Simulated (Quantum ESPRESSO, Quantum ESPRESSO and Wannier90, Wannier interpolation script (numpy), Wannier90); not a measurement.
# Strain and the Hall conductivities of TaN

Aim: follow the Hall conductivities of TaN as the cell is strained.

Method: PBE, plane waves, spinors with spin–orbit coupling; Wannier interpolation, in Quantum ESPRESSO and Wannier90.

This is a report of a sequence of runs, with most program output left out.

**1. Starting point**

The structure is cubic, space group Fm-3m (No. 225). Conventional cell: a = 4.358 Å, b = 4.358 Å, c = 4.358 Å, α = 90.00°, β = 90.00°, γ = 90.00°. Ta has 6 N at 2.18 Å nearest. N has 6 Ta at 2.18 Å nearest. Farther neighbours and most contacts between anions are not listed.

The cell is taken from the Crystallography Open Database. 

**2. The state with spin–orbit coupling, Quantum ESPRESSO**

Without spin–orbit coupling the spin Hall conductivity of a non-magnetic crystal vanishes, so the run uses two-component states. It also sets the energy scale for the windows of the Wannier step.

Contents of scf.in:

```
&control
  calculation = 'scf', prefix = 'w', outdir = './tmp', pseudo_dir = './pseudo'
/
&system
  ibrav = 0, nat = 2, ntyp = 2
  ecutwfc = 71
  occupations = 'smearing', smearing = 'fd', degauss = 0.003675
  nbnd = 31
  noncolin = .true., lspinorb = .true.
/
&electrons
  conv_thr = 1e-09, mixing_beta = 0.4, mixing_mode = 'plain', electron_maxstep = 100
/
CELL_PARAMETERS angstrom
 0.00000000 2.17900000 2.17900000
 2.17900000 0.00000000 2.17900000
 2.17900000 2.17900000 0.00000000
ATOMIC_SPECIES
 Ta 1.0 Ta.upf
 N 1.0 N.upf
ATOMIC_POSITIONS crystal
 Ta 0.50000000 0.50000000 0.50000000
 N 0.00000000 0.00000000 0.00000000
K_POINTS automatic
 8 8 8 0 0 0
```

Launch:

```console
$ OMP_NUM_THREADS=1 mpirun -n 4 pw.x -nk 4 -in scf.in > scf.out
```

The job ended after 11 s (4 MPI ranks of Intel Xeon Platinum 8375C at 2.90GHz (Ice Lake), shared host; 42 s of CPU time).

This step gave:

- Fermi energy: 22.26 eV

The run, held to time reversal, converged; its Fermi energy lies at 22.26 eV on this program's zero.

**3. Non-self-consistent run**

This interface needs every point of a uniform mesh, without symmetry, and many empty states for the outer window.

Contents of nscf.in:

```
&control
  calculation = 'nscf', prefix = 'w', outdir = './tmp', pseudo_dir = './pseudo', verbosity = 'low'
/
&system
  ibrav = 0, nat = 2, ntyp = 2
  ecutwfc = 71
  occupations = 'smearing', smearing = 'fd', degauss = 0.003675
  nbnd = 40
  noncolin = .true., lspinorb = .true.
  nosym = .true., noinv = .true.
/
&electrons
  conv_thr = 1e-09, mixing_beta = 0.4, mixing_mode = 'plain', electron_maxstep = 100, diago_full_acc = .true.
/
CELL_PARAMETERS angstrom
 0.00000000 2.17900000 2.17900000
 2.17900000 0.00000000 2.17900000
 2.17900000 2.17900000 0.00000000
ATOMIC_SPECIES
 Ta 1.0 Ta.upf
 N 1.0 N.upf
ATOMIC_POSITIONS crystal
 Ta 0.50000000 0.50000000 0.50000000
 N 0.00000000 0.00000000 0.00000000
K_POINTS crystal
125
 0.0000000000 0.0000000000 0.0000000000 0.00800000
 0.0000000000 0.0000000000 0.2000000000 0.00800000
 0.0000000000 0.0000000000 0.4000000000 0.00800000
 ... (the rest of the uniform mesh)
```

Launch:

```console
$ OMP_NUM_THREADS=1 mpirun -n 4 pw.x -nk 4 -in nscf.in > nscf.out
```

It took 35 s on 4 MPI ranks; 2.3 min of CPU time.

**4. Overlaps, projections and spin matrices**

Overlaps between neighbouring points give spreads and the position operator; the spin matrices serve the spin current.

Contents of pw2wan.in:

```
&inputpp
  outdir = './tmp', prefix = 'w', seedname = 'w'
  write_mmn = .true., write_amn = .true., write_spn = .true., spn_formatted = .true.
/
```

Launch:

```console
$ OMP_NUM_THREADS=1 mpirun -n 4 pw2wannier90.x -in pw2wan.in > pw2wannier90.out
```

The job ended after 12 s (4 MPI ranks).

**5. Wannier90**

The subspace is chosen for smoothness across the zone with the frozen states kept; with no localisation steps the functions are the projections of the trial orbitals on that subspace.

Contents of w.win:

```
num_wann = 20
num_bands = 32
exclude_bands = 1-8
dis_win_max = 46.11
dis_froz_max = 25.26
dis_num_iter = 100
dis_conv_tol = 1e-7
dis_mix_ratio = 0.8
num_iter = 0
conv_tol = 1e-6
conv_window = 4
num_print_cycles = 50
guiding_centres = true
spinors = true
spn_formatted = true
write_u_matrices = true
begin projections
f=0.500000,0.500000,0.500000:s;d
f=0.000000,0.000000,0.000000:s;p
end projections
begin unit_cell_cart
ang
 0.00000000 2.17900000 2.17900000
 2.17900000 0.00000000 2.17900000
 2.17900000 2.17900000 0.00000000
end unit_cell_cart
begin atoms_frac
Ta 0.50000000 0.50000000 0.50000000
N 0.00000000 0.00000000 0.00000000
end atoms_frac
mp_grid = 5 5 5
begin kpoints
 0.0000000000 0.0000000000 0.0000000000
 0.0000000000 0.0000000000 0.2000000000
 0.0000000000 0.0000000000 0.4000000000
 ... (the rest of the uniform mesh)
end kpoints
```

Launch:

```console
$ OMP_NUM_THREADS=1 mpirun -n 4 wannier90.x w > wannier90.out
```

This step gave:

```yaml
gauge_invariant_spread: 20.69 Å²
diagonal_spread: 7.37e-4 Å²
off_diagonal_spread: 3.863 Å²
total_spread: 24.55 Å²
```

Interpolated by postw90 (geninterp) along a path through the zone, the model misses the run's bands near the Fermi energy by 75 meV r.m.s. (424 meV at most).

**6. Berry-phase sums**

Now the model is summed over the zone. Several meshes show the convergence; the finer ones use the symmetry of the state to skip equivalent points.

A script takes Wannier90's subspace and gauge as they are, with no iterations of its own, and reads the exact spin matrices. Pairs of states closer than 0.02 eV are damped in the spin and orbital sums (the key broadening serves the optics alone). Meshes are rounded to multiples of the Wannier mesh, and the results are averaged over the point group, which imposes its zeros and equalities. 

Contents of berry.in:

```
seed = w
model = wannier90
reduce_mesh = true
fermi_energy = 22.25553
temperature = 300
threads = 4
electrons = 10
meshes = 40 40 40  85 85 85  125 125 125
outer_window = 2.94 46.11
frozen_window = 2.94 25.26
broadening = 0.1
```

Launch:

```console
$ python berry.py berry.in
```

The job ended after 49 s (4 threads; peak memory 0.24 GiB; 3.1 min of CPU time).

The model misses the run's bands near the Fermi energy by more than 50 meV r.m.s. or 400 meV, so its sums are not taken as properties.

This step gave:

- least singular value of the projections: 0.2141
- miss along the path near the Fermi energy, r.m.s.: 0.0748 eV
- miss along the path near the Fermi energy, largest: 0.4236 eV

**7. Self-consistent run, Quantum ESPRESSO**

The cell is changed (axial strain -0.040, counted from the unstrained cell), and the chain is run anew.

The cell differs from the one that the last finished run ended in (a 3.082 → 3.053 Å, b 3.082 → 3.053 Å, c 3.082 → 3.145 Å, α 60.0 → 59.0°, β 60.0 → 59.0°, γ 60.0 → 62.0°).

Edit scf.in of step 2 so:

```diff
@@ -14,5 +14,5 @@
 CELL_PARAMETERS angstrom
- 0.00000000 2.17900000 2.17900000
- 2.17900000 0.00000000 2.17900000
- 2.17900000 2.17900000 0.00000000
+ 0.00000000 2.22393256 2.09184000
+ 2.22393256 0.00000000 2.09184000
+ 2.22393256 2.22393256 0.00000000
 ATOMIC_SPECIES
```

Launch:

```console
$ OMP_NUM_THREADS=1 mpirun -n 4 pw.x -nk 4 -in scf.in > scf.out
```

The job ended after 22 s (4 MPI ranks; 85 s of CPU time).

Read from the output:

- Fermi energy: 22.22 eV

The run, held to time reversal, converged; its Fermi energy lies at 22.22 eV on this program's zero.

**8. Wannier90**

Wannier90 is run for this member, with no localisation steps.

Edit w.win of step 5 so:

```diff
@@ -3,4 +3,4 @@
 exclude_bands = 1-8
-dis_win_max = 46.11
-dis_froz_max = 25.26
+dis_win_max = 45.51
+dis_froz_max = 25.22
 dis_num_iter = 100
@@ -22,5 +22,5 @@
 ang
- 0.00000000 2.17900000 2.17900000
- 2.17900000 0.00000000 2.17900000
- 2.17900000 2.17900000 0.00000000
+ 0.00000000 2.22393256 2.09184000
+ 2.22393256 0.00000000 2.09184000
+ 2.22393256 2.22393256 0.00000000
 end unit_cell_cart
```

Launch:

```console
$ OMP_NUM_THREADS=1 mpirun -n 4 wannier90.x w > wannier90.out
```

This step gave:

```
gauge-invariant spread : 20.67 Å²
diagonal spread        : 0.001224 Å²
off-diagonal spread    : 3.915 Å²
total spread           : 24.59 Å²
```

Interpolated by postw90 (geninterp) along a path through the zone, the model misses the run's bands near the Fermi energy by 70 meV r.m.s. (307 meV at most).

**9. Berry-phase sums**

The same sums are made on Wannier90's model.

Contents of berry.in:

```
seed = w
model = wannier90
reduce_mesh = true
fermi_energy = 22.22025
temperature = 300
threads = 4
electrons = 10
meshes = 30 30 30  65 65 65  100 100 100
outer_window = 2.92 45.51
frozen_window = 2.92 25.22
broadening = 0.1
```

Launch:

```console
$ python berry.py berry.in
```

The job ended after 52 s (4 threads; peak memory 0.23 GiB).

The model misses the run's bands near the Fermi energy by more than 50 meV r.m.s. or 400 meV, so its sums are not taken as properties.

Numbers from this step:

| Quantity | Value |
| --- | --- |
| least singular value of the projections | 0.2130 |
| miss along the path near the Fermi energy, r.m.s. | 0.07 eV |
| miss along the path near the Fermi energy, largest | 0.3074 eV |

**10. Summary of results**

- comparison: none obtained

Fewer than two runs gave values that stand (unstrained: the model missed its limits, axial strain -0.040: the model missed its limits, axial strain -0.020: the model missed its limits, axial strain +0.020: the model missed its limits and axial strain +0.040: the model missed its limits), so the series gives no comparison.

[Logs and program files are shortened in this print: banners, set-up blocks, solver, clock and traceback lines can be left out without a mark of their own.]

[Logs are printed without paths, hosts, clocks, repeated set-up lines and the standing remarks that a program may print on its own settings, such as how far it seeks lower states.]

[Hosts, paths, dates, database ids (printed as entryN), source tags and the programs' standing remarks are cut or masked in the printed files.]

[Where a cell is said to come from a database of computed structures, the database is the Materials Project.]

[Lattice constants of own cells that a recipe calls measured were typed without a cited source.]

[This study's Quantum ESPRESSO runs used version 7.5.]
